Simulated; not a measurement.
**Magnetic state of LiFeP from several starts**

Does LiFeP prefer parallel or opposed moments?

Main program and level: unnamed code; PBE; plane-wave spin-polarised DFT, collinear, PAW, self-consistent single point; PAW set soft_1.

### 1. The structure

It takes space group P4/nmm (No. 129, tetragonal). The conventional cell has a = 3.667 Å, b = 3.667 Å, c = 5.829 Å, α = 90.00°, β = 90.00°, γ = 90.00°. Nearest to Li lie 5 P at 2.63 to 2.72 Å and 4 Fe at 2.72 Å. Nearest to Fe lie 4 P at 2.19 Å and 4 Fe at 2.59 Å and 4 Li at 2.72 Å. Nearest to P lie 4 Fe at 2.19 Å and 5 Li at 2.63 to 2.72 Å. Farther neighbours are not listed.

### 2. Run 1 (ferro ++)

A self-consistent run from these starting moments shows which magnetic state they lead to.

All moments start parallel, the simplest order.

input.yaml reads:

```yaml
crystal:
  lattice:
    - [3.6669254, 0.0, 0.0]
    - [0.0, 3.6669254, 0.0]
    - [0.0, 0.0, 5.82930352]
  atoms:
    - { symbol: Li, position: [0.0, 0.5, 0.65453739] }
    - { symbol: Li, position: [0.5, 0.0, 0.34546261] }
    - { symbol: Fe, position: [0.0, 0.0, 0.0], spin: 2.8 }
    - { symbol: Fe, position: [0.5, 0.5, 0.0], spin: 2.8 }
    - { symbol: P, position: [0.5, 0.0, 0.79578922] }
    - { symbol: P, position: [0.0, 0.5, 0.20421078] }
magnetization:
  spin_polarized: true
kpoints:
  mp_grid: { grid: [8, 8, 8] }
hamiltonian:
  xc: pbe
  pseudopotentials: { kind: paw, paw: { folder: soft_1 } }
scf:
  occupations: { method: fermi_dirac, width: 0.05 }
  lower_state_search: "off"
checkpoint:
  write: ground.run
  compress: false
  write_wavefunctions: false
  write_every: 100000
```

Launch:

```console
dft run input.yaml --threads 4 --pin off --max-ram 15360MiB --backend cpu --events-out ev --progress --plain --runs-dir out
```

Numbers of over 12 decimals in the logs are rounded to 6 here.

What it wrote:

```text
Engine: dft, aarch64-unknown-linux-gnu
Pseudopotentials: kind: paw
Pseudopotential: Li, paw, valence charge 3, recommended cutoff 420 eV (normal), soft_1/Li.paw
Pseudopotential: Fe, paw, valence charge 16, recommended cutoff 420 eV (normal), soft_1/Fe.paw
Pseudopotential: P, paw, valence charge 5, recommended cutoff 420 eV (normal), soft_1/P.paw
Functional definition: PBE
  parameter kappa = 0.804
  parameter beta = 0.066725
  exchange = pbe_x(kappa = kappa, mu = beta*pi^2/3)
  correlation = pbe_c(beta = beta)
Crystal: 6 atoms, lattice volume = 78.383 Å³
Basis set: ecut = 420 eV, 1531 PW (Γ)
Bands: 33, of which v1, the nominal top of the filled ones, is band 24 counted from 1 (23 counted from 0)
Symmetry: 16 space group operations
Space group: P4/nmm (ITA 129), of the structure as read, at distance tolerance 4.3e-5 Å
Magnetic group: BNS 129.411 (UNI 1071), of the structure as read, at distance tolerance 4.3e-5 Å
k-points: 75 of 512
Non-local potential: Li, projectors of the file, l = 0: 3, l = 1: 2, l = 2: 1
Non-local potential: Fe, projectors of the file, l = 0: 3, l = 1: 2, l = 2: 3, l = 3: 1
Non-local potential: P, projectors of the file, l = 0: 2, l = 1: 2, l = 2: 1
PAW form: soft (Blöchl's): semilocal exchange-correlation on the pseudo side does not see the compensation charge
PAW one-centre angular grid: Li, 110 points (default); XC on 96 Gauss nodes
PAW one-centre angular grid: Fe, 590 points (default); XC on 64 Gauss nodes
PAW one-centre angular grid: P, 110 points (default); XC on 64 Gauss nodes
Initial density: superposition of atomic densities (chi_scale 0.1, normalization cell, long waves kept (reshape's long-wave potential 0.02 eV rms))
Starting moments: Σ|m| = 5.6 μB on 2 of 6 sites
Initial wavefunctions: pseudopotential atomic-orbital guess
Functional: x = pbe(κ = 0.804, μ = 0.219515), c = pbe(β = 0.066725)
SCF iter   1: F=—  HF=-10886.350448 eV  |F-HF|=—  |Δ(HF+E_count)|=         —  Δρ=1.48e-1 (↑4.52e-2 ↓1.48e-1)  dr2=2.07e1  dr2_m=6.13e0  M=1.957 μB ∫|m|=2.642 μB  β_m=0.30  ethr=3.10e-3  ⟨swp⟩=7.0  Hψ=22793  notcnv=0  defer=12
preconditioner: auto → Kerker (q_TF=auto, 2.514 Å⁻¹)  [metal: Δε(μ)=0.007 eV  Ē_g=8.444 eV  σ=0.050 eV  W_gap=0.03  n_scr=20 (ndim 8)  ℏωp=22.2 eV  f_vac=0.000  D(μ)=4.55/eV (n_scr^D=38)]
spin=Collinear: Kerker preconditioning applied to the charge; magnetization (m = ρ↑ − ρ↓) channel mixes plain (no charge-response kernel on spin).
SCF iter   2: F=—  HF=-10885.501359 eV  |F-HF|=—  |Δ(HF+E_count)|=   8.49e-1  Δρ=9.89e-2 (↑9.89e-2 ↓4.72e-2)  dr2=2.62e0  dr2_m=3.51e0  M=1.878 μB ∫|m|=2.577 μB  β_m=0.30  ethr=3.10e-3  ⟨swp⟩=3.2  Hψ=11181  notcnv=0  defer=405
SCF iter   3: F=—  HF=-10885.424403 eV  |F-HF|=—  |Δ(HF+E_count)|=   7.70e-2  Δρ=7.02e-2 (↑6.34e-2 ↓7.02e-2)  dr2=2.43e0  dr2_m=3.06e0  M=1.332 μB ∫|m|=2.076 μB  β_m=0.30  ethr=3.10e-3  ⟨swp⟩=2.5  Hψ=8989  notcnv=0  defer=356
SCF iter   4: F=—  HF=-10885.247798 eV  |F-HF|=—  |Δ(HF+E_count)|=   1.77e-1  Δρ=5.11e-2 (↑5.11e-2 ↓4.74e-2)  dr2=1.68e-1  dr2_m=1.71e0  M=1.261 μB ∫|m|=1.978 μB  β_m=0.30  ethr=3.10e-3  ⟨swp⟩=3.2  Hψ=7986  notcnv=0  defer=352
SCF iter   5: F=—  HF=-10885.374724 eV  |F-HF|=—  |Δ(HF+E_count)|=   1.27e-1  Δρ=4.43e-2 (↑4.43e-2 ↓4.03e-2)  dr2=9.27e-2  dr2_m=1.28e0  M=1.064 μB ∫|m|=1.715 μB  β_m=0.30  ethr=3.49e-4  ⟨swp⟩=2.8  Hψ=8387  notcnv=0  defer=325
SCF iter   6: F=—  HF=-10885.461999 eV  |F-HF|=—  |Δ(HF+E_count)|=   8.73e-2  Δρ=3.50e-2 (↑3.43e-2 ↓3.50e-2)  dr2=8.26e-3  dr2_m=8.59e-1  M=0.956 μB ∫|m|=1.535 μB  β_m=0.30  ethr=1.93e-4  ⟨swp⟩=2.6  Hψ=7674  notcnv=0  defer=325
SCF iter   7: F=—  HF=-10885.540307 eV  |F-HF|=—  |Δ(HF+E_count)|=   7.83e-2  Δρ=3.20e-2 (↑2.71e-2 ↓3.20e-2)  dr2=3.69e-2  dr2_m=6.24e-1  M=0.824 μB ∫|m|=1.363 μB  β_m=0.30  ethr=1.72e-5  ⟨swp⟩=2.5  Hψ=8034  notcnv=0  defer=324
SCF iter   8: F=—  HF=-10885.591917 eV  |F-HF|=—  |Δ(HF+E_count)|=   5.16e-2  Δρ=2.40e-2 (↑2.40e-2 ↓2.35e-2)  dr2=1.75e-3  dr2_m=4.04e-1  M=0.772 μB ∫|m|=1.249 μB  β_m=0.30  ethr=1.72e-5  ⟨swp⟩=2.2  Hψ=8814  notcnv=0  defer=320
SCF iter   9: F=—  HF=-10885.626694 eV  |F-HF|=—  |Δ(HF+E_count)|=   3.48e-2  Δρ=2.10e-2 (↑1.96e-2 ↓2.10e-2)  dr2=2.68e-3  dr2_m=2.95e-1  M=0.689 μB ∫|m|=1.125 μB  β_m=0.30  ethr=3.64e-6  ⟨swp⟩=2.1  Hψ=7818  notcnv=0  defer=316
Mixer restart at iter 9: flushing history
spin-set hold released at iteration 9 (site moments contracting): the magnetisation degrees of freedom join the quasi-Newton model from the next iteration; the mixer history was flushed
[...]
SCF iter  16: F=—  HF=-10885.726147 eV  |F-HF|=—  |Δ(HF+E_count)|=   5.90e-5  Δρ=1.77e-4 (↑1.77e-4 ↓5.95e-5)  dr2=3.43e-5  dr2_m=3.90e-6  M=0.010 μB ∫|m|=0.013 μB  β_m=0.96  ethr=1.54e-8  ⟨swp⟩=2.8  Hψ=9097  notcnv=0  defer=318
SCF iter  17: F=—  HF=-10885.726151 eV  |F-HF|=—  |Δ(HF+E_count)|=   3.59e-6  Δρ=6.15e-5 (↑3.92e-5 ↓6.15e-5)  dr2=5.20e-6  dr2_m=3.63e-7  M=-0.000 μB ∫|m|=0.001 μB  β_m=0.91  ethr=1.54e-8  ⟨swp⟩=2.2  Hψ=7829  notcnv=0  defer=318
SCF iter  18: F=—  HF=-10885.726151 eV  |F-HF|=—  |Δ(HF+E_count)|=   1.08e-7  Δρ=2.13e-5 (↑2.13e-5 ↓1.78e-5)  dr2=1.10e-6  dr2_m=1.08e-8  M=-0.000 μB ∫|m|=0.000 μB  β_m=0.96  ethr=1.08e-8  ⟨swp⟩=2.2  Hψ=6311  notcnv=0  defer=317
iter 19 did not close the SCF: its close was put off for a magnetic moment that had not settled (scf_convergence_deferred on its scf_iter line)
SCF iter  19: F=-10885.726151 eV  HF=-10885.726151 eV  |F-HF|=6.07e-8  |Δ(HF+E_count)|=   2.88e-8  Δρ=9.39e-6 (↑2.54e-6 ↓9.39e-6)  dr2=8.32e-8  dr2_m=1.28e-8  M=0.001 μB ∫|m|=0.001 μB  β_m=0.98  ethr=2.08e-10  ⟨swp⟩=1.8  Hψ=11684  notcnv=0
iter 20 did not close the SCF: its close was put off for a magnetic moment that had not settled (scf_convergence_deferred on its scf_iter line)
SCF iter  20: F=-10885.726151 eV  HF=-10885.726151 eV  |F-HF|=4.76e-8  |Δ(HF+E_count)|=   2.21e-8  Δρ=4.13e-6 (↑4.13e-6 ↓2.90e-6)  dr2=5.22e-8  dr2_m=3.40e-10  M=0.000 μB ∫|m|=0.000 μB  β_m=0.99  ethr=1.73e-10  ⟨swp⟩=1.0  Hψ=13264  notcnv=0
iter 21 did not close the SCF: its close was put off for a magnetic moment that had not settled (scf_convergence_deferred on its scf_iter line)
SCF iter  21: F=-10885.726151 eV  HF=-10885.726151 eV  |F-HF|=2.46e-8  |Δ(HF+E_count)|=   1.20e-9  Δρ=2.80e-6 (↑2.80e-6 ↓2.28e-6)  dr2=2.36e-8  dr2_m=5.92e-11  M=0.000 μB ∫|m|=0.000 μB  β_m=0.63  ethr=1.09e-10  ⟨swp⟩=1.0  Hψ=10176  notcnv=0
SCF iter  22: F=-10885.726151 eV  HF=-10885.726151 eV  |F-HF|=1.28e-9  |Δ(HF+E_count)|=   2.21e-9  Δρ=6.71e-7 (↑6.71e-7 ↓4.81e-7)  dr2=1.37e-9  dr2_m=1.14e-11  M=0.000 μB ∫|m|=0.000 μB  ethr=4.91e-11  ⟨swp⟩=1.0  Hψ=10332  notcnv=0
WARN: the starting moments were not kept: the SCF closed with an absolute magnetisation of 1.6e-5 μB, where they sum to 5.6 μB in size (2 sites). That is at most 0.1 of that sum. Measured as dr2_m measures the in/out step, that magnetisation stands 1.5e-10 eV from none, at or under the dr2_threshold of 1.0e-7 eV: it is no larger than a step whose dr2_m would equal this threshold. The system may hold no moment; this S [...]
SCF 1 converged in 22 iterations: F = -10885.726151 eV  dr2 = 1.37e-9
  greatest PAW one-centre occupation: 1.000 electrons in one spin orbital (limit 2), on the Fe atom at site 3 (counted from 0), in its partial waves of l = 0
SCF converged after 22 iterations
Magnetization: 0.0000 μB (24.0000 up, 24.0000 down)
Absolute magnetization: 0.0000 μB (∫|ρ↑−ρ↓|, with the PAW one-centre terms)
Spin contamination: 0.0000 ħ² per cell (⟨S²⟩ above its minimum at these occupations)
Per-site moments (μB) at R_I (Å): [(-1.793225965581614e-8, 1.082850), (-1.7932259652990316e-8, 1.082850), (6.5191694169664555e-6, 0.901730), (6.519169416914252e-6, 0.901730), (-5.050894419524119e-7, 0.901730), (-5.050894420443953e-7, 0.901730)]
Free energy (F): -10885.726151 eV
Harris-Foulkes:  -10885.726151 eV  (|F-HF|=1.28e-9)
Internal energy: -10885.700648 eV  (E = F + TS)
E sigma→0 (E₀):  -10885.713399 eV
Entropy (-TS):   -0.025503 eV (-4.251 meV/atom)
Fermi energy:    9.964029 eV
--- Per-component energies (eV) ---
  E_band       = -790.053412
  E_kinetic    = 852.031909
  E_local      = -8398.865374  (includes V_loc(G=0)·N_el)
  E_nonlocal   = 602.284945
  E_hartree    = 3648.328801
  E_xc         = -391.610514
  E_vxc        = -438.393094  (∫ρ·V_xc dr)
  E_paw        = -3929.191889  (= ΣΔE_a)
  E_vpaw       = -703.772255  (= ΣTr[D̂ρ^β])
  E_aug_tail   = -0.001544  (compensation charges beyond the density's cutoff)
  E_ewald      = -3268.676983
  E_smearing   = -0.025503  (= −TS)
  E_closure    = 0.000000  (closes the sum)
  Σ components = -10885.726151   (vs F -10885.726151, Δ=0.00e0)
```

Elapsed: 10 s, on 4 threads of Arm Neoverse V2, shared host; peak memory 0.53 GiB.

The site moment vanishes on all atoms.

The run ends non-magnetic by the rule used here (no moment over 0.15 μB; the largest is 0.000).

### 3. Start 2: antiferro +−

Now an order with opposed moments, at the same cutoff and smearing.

input.yaml: that of step 2 with these lines changed.

```diff
@@ -9,3 +9,3 @@
     - { symbol: Fe, position: [0.0, 0.0, 0.0], spin: 2.8 }
-    - { symbol: Fe, position: [0.5, 0.5, 0.0], spin: 2.8 }
+    - { symbol: Fe, position: [0.5, 0.5, 0.0], spin: -2.8 }
     - { symbol: P, position: [0.5, 0.0, 0.79578922] }
```

What it wrote:

```text
[...]
Crystal: 6 atoms, lattice volume = 78.383 Å³
Basis set: ecut = 420 eV, 1531 PW (Γ)
Bands: 33, of which v1, the nominal top of the filled ones, is band 24 counted from 1 (23 counted from 0)
Symmetry: 8 space group operations
[...]
k-points: 75 of 512 (time reversal used)
[...]
Starting moments: Σ|m| = 5.6 μB on 2 of 6 sites
Starting magnetic order: antiferromagnet; an inversion exchanges its spin sublattices: spin-degenerate at every k-point
[...]
SCF iter   1: F=—  HF=-10886.920163 eV  |F-HF|=—  |Δ(HF+E_count)|=         —  Δρ=9.84e-2 (↑9.84e-2 ↓9.84e-2)  dr2=1.72e1  dr2_m=4.84e0  M=-0.000 μB ∫|m|=2.847 μB  β_m=0.30  ethr=3.10e-3  ⟨swp⟩=6.7  Hψ=23066  notcnv=0  defer=23
[...]
SCF iter  31: F=-10885.726151 eV  HF=-10885.726151 eV  |F-HF|=3.02e-10  |Δ(HF+E_count)|=  3.53e-10  Δρ=3.45e-7 (↑2.51e-7 ↓3.45e-7)  dr2=3.07e-10  dr2_m=3.87e-12  M=-0.000 μB ∫|m|=0.000 μB  ethr=1.69e-11  ⟨swp⟩=1.0  Hψ=10185  notcnv=0
[...]
SCF 1 converged in 31 iterations: F = -10885.726151 eV  dr2 = 3.07e-10
[...]
SCF converged after 31 iterations
Magnetization: -0.0000 μB (24.0000 up, 24.0000 down)
Absolute magnetization: 0.0000 μB (∫|ρ↑−ρ↓|, with the PAW one-centre terms)
[...]
Per-site moments (μB) at R_I (Å): [(8.190697399108388e-8, 1.082850), (8.190697435256332e-8, 1.082850), (-7.170158734787939e-6, 0.901730), (-3.4851950322614662e-6, 0.901730), (3.756609312571866e-7, 0.901730), (3.7566093113790285e-7, 0.901730)]
Free energy (F): -10885.726151 eV
[...]
Internal energy: -10885.700648 eV  (E = F + TS)
E sigma→0 (E₀):  -10885.713399 eV
Entropy (-TS):   -0.025503 eV (-4.250 meV/atom)
Fermi energy:    9.964019 eV
[...]
```

Wall time 23 s (4 threads); peak memory 0.53 GiB; 89 s of CPU time.

The site moment vanishes on all atoms.

The run ends non-magnetic by the rule used here (no moment over 0.15 μB; the largest is 0.000).

### 4. Run 3 (antiferro q=(1/2,1/2,1/2) +−+−)

Wavevectors q are in fractions of the reciprocal vectors of the first cell as typed.

The cell is doubled to 12 atoms to hold this order.

input.yaml, the sections that differ from step 3:

```yaml
crystal:
  lattice:
    - [7.3338508, 0.0, 0.0]
    - [3.6669254, 3.6669254, 0.0]
    - [3.6669254, 0.0, 5.82930352]
  atoms:
    - { symbol: Li, position: [0.422731305, 0.5, 0.65453739] }
    - { symbol: Li, position: [0.922731305, 0.5, 0.65453739] }
    - { symbol: Li, position: [0.077268695, 0.0, 0.34546261] }
    - { symbol: Li, position: [0.577268695, 0.0, 0.34546261] }
    - { symbol: Fe, position: [0.0, 0.0, 0.0], spin: 2.8 }
    - { symbol: Fe, position: [0.5, 0.0, 0.0], spin: -2.8 }
    - { symbol: Fe, position: [0.0, 0.5, 0.0], spin: 2.8 }
    - { symbol: Fe, position: [0.5, 0.5, 0.0], spin: -2.8 }
    - { symbol: P, position: [0.85210539, 0.0, 0.79578922] }
    - { symbol: P, position: [0.35210539, 0.0, 0.79578922] }
    - { symbol: P, position: [0.64789461, 0.5, 0.20421078] }
    - { symbol: P, position: [0.14789461, 0.5, 0.20421078] }
kpoints:
  mp_grid: { grid: [4, 8, 8] }
# magnetization, hamiltonian, scf, checkpoint: as in step 3
```

What it wrote:

```text
[...]
Crystal: 12 atoms, lattice volume = 156.766 Å³
Basis set: ecut = 420 eV, 3107 PW (Γ)
Bands: 66, of which v1, the nominal top of the filled ones, is band 48 counted from 1 (47 counted from 0)
[... 1 set-up line as in the run before ...]
[...]
k-points: 55 of 256
[...]
Starting moments: Σ|m| = 11.2 μB on 4 of 12 sites
[...]
Free energy (F): -21771.452243 eV
[...]
Internal energy: -21771.401238 eV  (E = F + TS)
E sigma→0 (E₀):  -21771.426740 eV
Entropy (-TS):   -0.051006 eV (-4.250 meV/atom)
Fermi energy:    9.964029 eV
[...]
[key lines of the parts left out:]
SCF converged after 28 iterations
Magnetization: 0.0000 μB (48.0000 up, 48.0000 down)
```

Elapsed: 18 s, on 4 threads; peak memory 1 GiB.

Site moment by atom:

```
atom  site moment (μB)
 Li1            0.0000
 Li2            0.0000
 Li3            0.0000
 Li4            0.0000
 Fe5           -0.0001
 Fe6            0.0001
 Fe7           -0.0001
 Fe8            0.0001
  P9            0.0000
 P10            0.0000
 P11            0.0000
 P12            0.0000
```

The run ends non-magnetic by the rule used here (no moment over 0.15 μB; the largest is 0.000).

### 5. Run 4 (antiferro q=(0,0,1/2) +−−+)

The density is converged from the given moments; the state reached depends on that start.

This order needs a doubled cell of 12 atoms.

This run holds the same structure in another cell (a 7.334 → 3.667 Å, b 5.186 → 3.667 Å, c 6.887 → 11.659 Å, α 67.9 → 90.0°, β 57.8 → 90.0°, γ 45.0 → 90.0°).

input.yaml, the sections that differ from step 4:

```yaml
crystal:
  lattice:
    - [3.6669254, 0.0, 0.0]
    - [0.0, 3.6669254, 0.0]
    - [0.0, 0.0, 11.65860704]
  atoms:
    - { symbol: Li, position: [0.0, 0.5, 0.327268695] }
    - { symbol: Li, position: [0.0, 0.5, 0.827268695] }
    - { symbol: Li, position: [0.5, 0.0, 0.172731305] }
    - { symbol: Li, position: [0.5, 0.0, 0.672731305] }
    - { symbol: Fe, position: [0.0, 0.0, 0.0], spin: 2.8 }
    - { symbol: Fe, position: [0.0, 0.0, 0.5], spin: -2.8 }
    - { symbol: Fe, position: [0.5, 0.5, 0.0], spin: -2.8 }
    - { symbol: Fe, position: [0.5, 0.5, 0.5], spin: 2.8 }
    - { symbol: P, position: [0.5, 0.0, 0.39789461] }
    - { symbol: P, position: [0.5, 0.0, 0.89789461] }
    - { symbol: P, position: [0.0, 0.5, 0.10210539] }
    - { symbol: P, position: [0.0, 0.5, 0.60210539] }
kpoints:
  mp_grid: { grid: [8, 8, 4] }
# magnetization, hamiltonian, scf, checkpoint: as in step 4
```

What it wrote:

```text
[...]
Crystal: 12 atoms, lattice volume = 156.766 Å³
Basis set: ecut = 420 eV, 3063 PW (Γ)
Bands: 66, of which v1, the nominal top of the filled ones, is band 48 counted from 1 (47 counted from 0)
[... 1 set-up line as in the run before ...]
[...]
k-points: 45 of 256
[...]
Starting moments: Σ|m| = 11.2 μB on 4 of 12 sites
[...]
Free energy (F): -21771.452302 eV
[...]
Internal energy: -21771.401297 eV  (E = F + TS)
E sigma→0 (E₀):  -21771.426799 eV
Entropy (-TS):   -0.051005 eV (-4.250 meV/atom)
Fermi energy:    9.963983 eV
[...]
[key lines of the parts left out:]
SCF converged after 25 iterations
Magnetization: 0.0000 μB (48.0000 up, 48.0000 down)
```

Wall time 15 s (4 threads); peak memory 0.89 GiB; 58 s of CPU time.

The run ends non-magnetic by the rule used here (no moment over 0.15 μB; the largest is 0.000).

### 6. Summary of results

| Quantity | Value |
| --- | --- |
| lowest state found | non-magnetic |
| starts that kept a moment | 0 of 4 |

What this shows: None of the 4 starts keeps a moment, so these runs find no magnetism at this level; orders in larger cells may still exist. The runs' energies spread over 0.0049 meV an atom.

To bear in mind: Only free energies at a smearing of 0.05 eV are compared; with states at the Fermi level the differences shift at zero width. Only 1 distinct end states were reached, which is no proof of the ground state: further patterns and wavevectors are not in the ranking. The cell is a computed entry of a database, at its computed volume; whether it is the phase that this substance takes at low temperature was not checked, so the results belong to this structure alone. The program's own search for lower states was off in the run that this rests on.

[Logs and program files are shortened in this print: banners, set-up blocks, solver, clock and traceback lines can be left out without a mark of their own.]

[Logs are printed without paths, hosts, clocks, repeated set-up lines and the standing remarks that a program may print on its own settings, such as how far it seeks lower states.]

[Hosts, paths, dates, database ids (printed as entryN), source tags and the programs' standing remarks are cut or masked in the printed files.]

[Where a cell is said to come from a database of computed structures, the database is the Materials Project.]
